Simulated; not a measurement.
# LiF (Griceite, Fm-3m): free strain along [-110] against strain, fitted and tested on a withheld row

System: LiF (Griceite, Fm-3m), 1 Li and 1 F in the cell. From the study “LiF (Griceite, Fm-3m): modes against uniaxial strain along [110]”.

Method: DFT LDA, scalar-relativistic, plane waves, PAW; PAW set soft_1. Settings shared by all rows: cutoff 420 eV. The PAW files were made for PBE; the program adapts parts of them to the functional of the run, but their partial waves stay those of PBE, an approximation that was not tested in this session. Only the zone centre was solved, so an instability at another wavevector cannot show here.

Stress is positive in compression; energies are extrapolated to zero smearing, and E0 is that at rest; the edges not held and the atoms are relaxed in each cell.

The table, with one value held back:

```
strain (%)  free strain along [-110] (%)
        -4                         0.624
        -3                         0.445
        -2                         0.280
        -1                         0.131
         0                         0.000
         1                        -0.117
         2                        -0.218
         3                             ?
         4                        -0.377
```

Choose a law, fit it, and give the withheld free strain along [-110] (strain = 3 %).

**Law.** A free edge answers a strain in proportion at first, so a cubic holds the ratio and its change. In symbols, y = c0 + c1 x + c2 x² + c3 x³, both in %, with free strain along [-110] in %.

**Fit.** Least squares on 8 rows gives c0 = -2.2579e-4, c1 = -0.12438, c2 = 0.0077515 and c3 = -4.9176e-5.

```
strain (%)  computed      fit  computed − fit
        -4     0.624   0.6245         -0.0005
        -3     0.445   0.4440          0.0010
        -2     0.280   0.2799          0.0001
        -1     0.131   0.1320         -0.0010
         0     0.000  -0.0002          0.0002
         1    -0.117  -0.1169         -0.0001
         2    -0.218  -0.2184          0.0004
         4    -0.377  -0.3769         -0.0001
```

At zero strain the ratio is −c1 = 0.124, the Poisson ratio for this pair of directions.

**Prediction.** At strain = 3 % the law predicts -0.3049 %. The computed value is -0.305 %, within one unit of its last digit of the prediction. The row lies between fitted rows, so this is an interpolation. The miss is of the size of the rounding of the printed values.

Wall times in the study that this comes from, which may hold more runs than are used here (LDA, LiF, 2 atoms, cutoff 420 eV), all on 4 threads of Arm Neoverse V1, shared host:

| run | k-mesh | runs | wall time |
| --- | --- | --- | --- |
| cell relaxation | 10×10×10 | 2 | 0.58 to 1.7 s each |
| cell relaxation | 12×12×12 | 9 | 1.1 to 5.9 s each |
| DFPT phonons | 12×12×12 | 9 | 4 to 6.5 s each |

[Logs are printed without paths, hosts, clocks, repeated set-up lines and the standing remarks that a program may print on its own settings, such as how far it seeks lower states.]

[Hosts, paths, dates, database ids (printed as entryN), source tags and the programs' standing remarks are cut or masked in the printed files.]
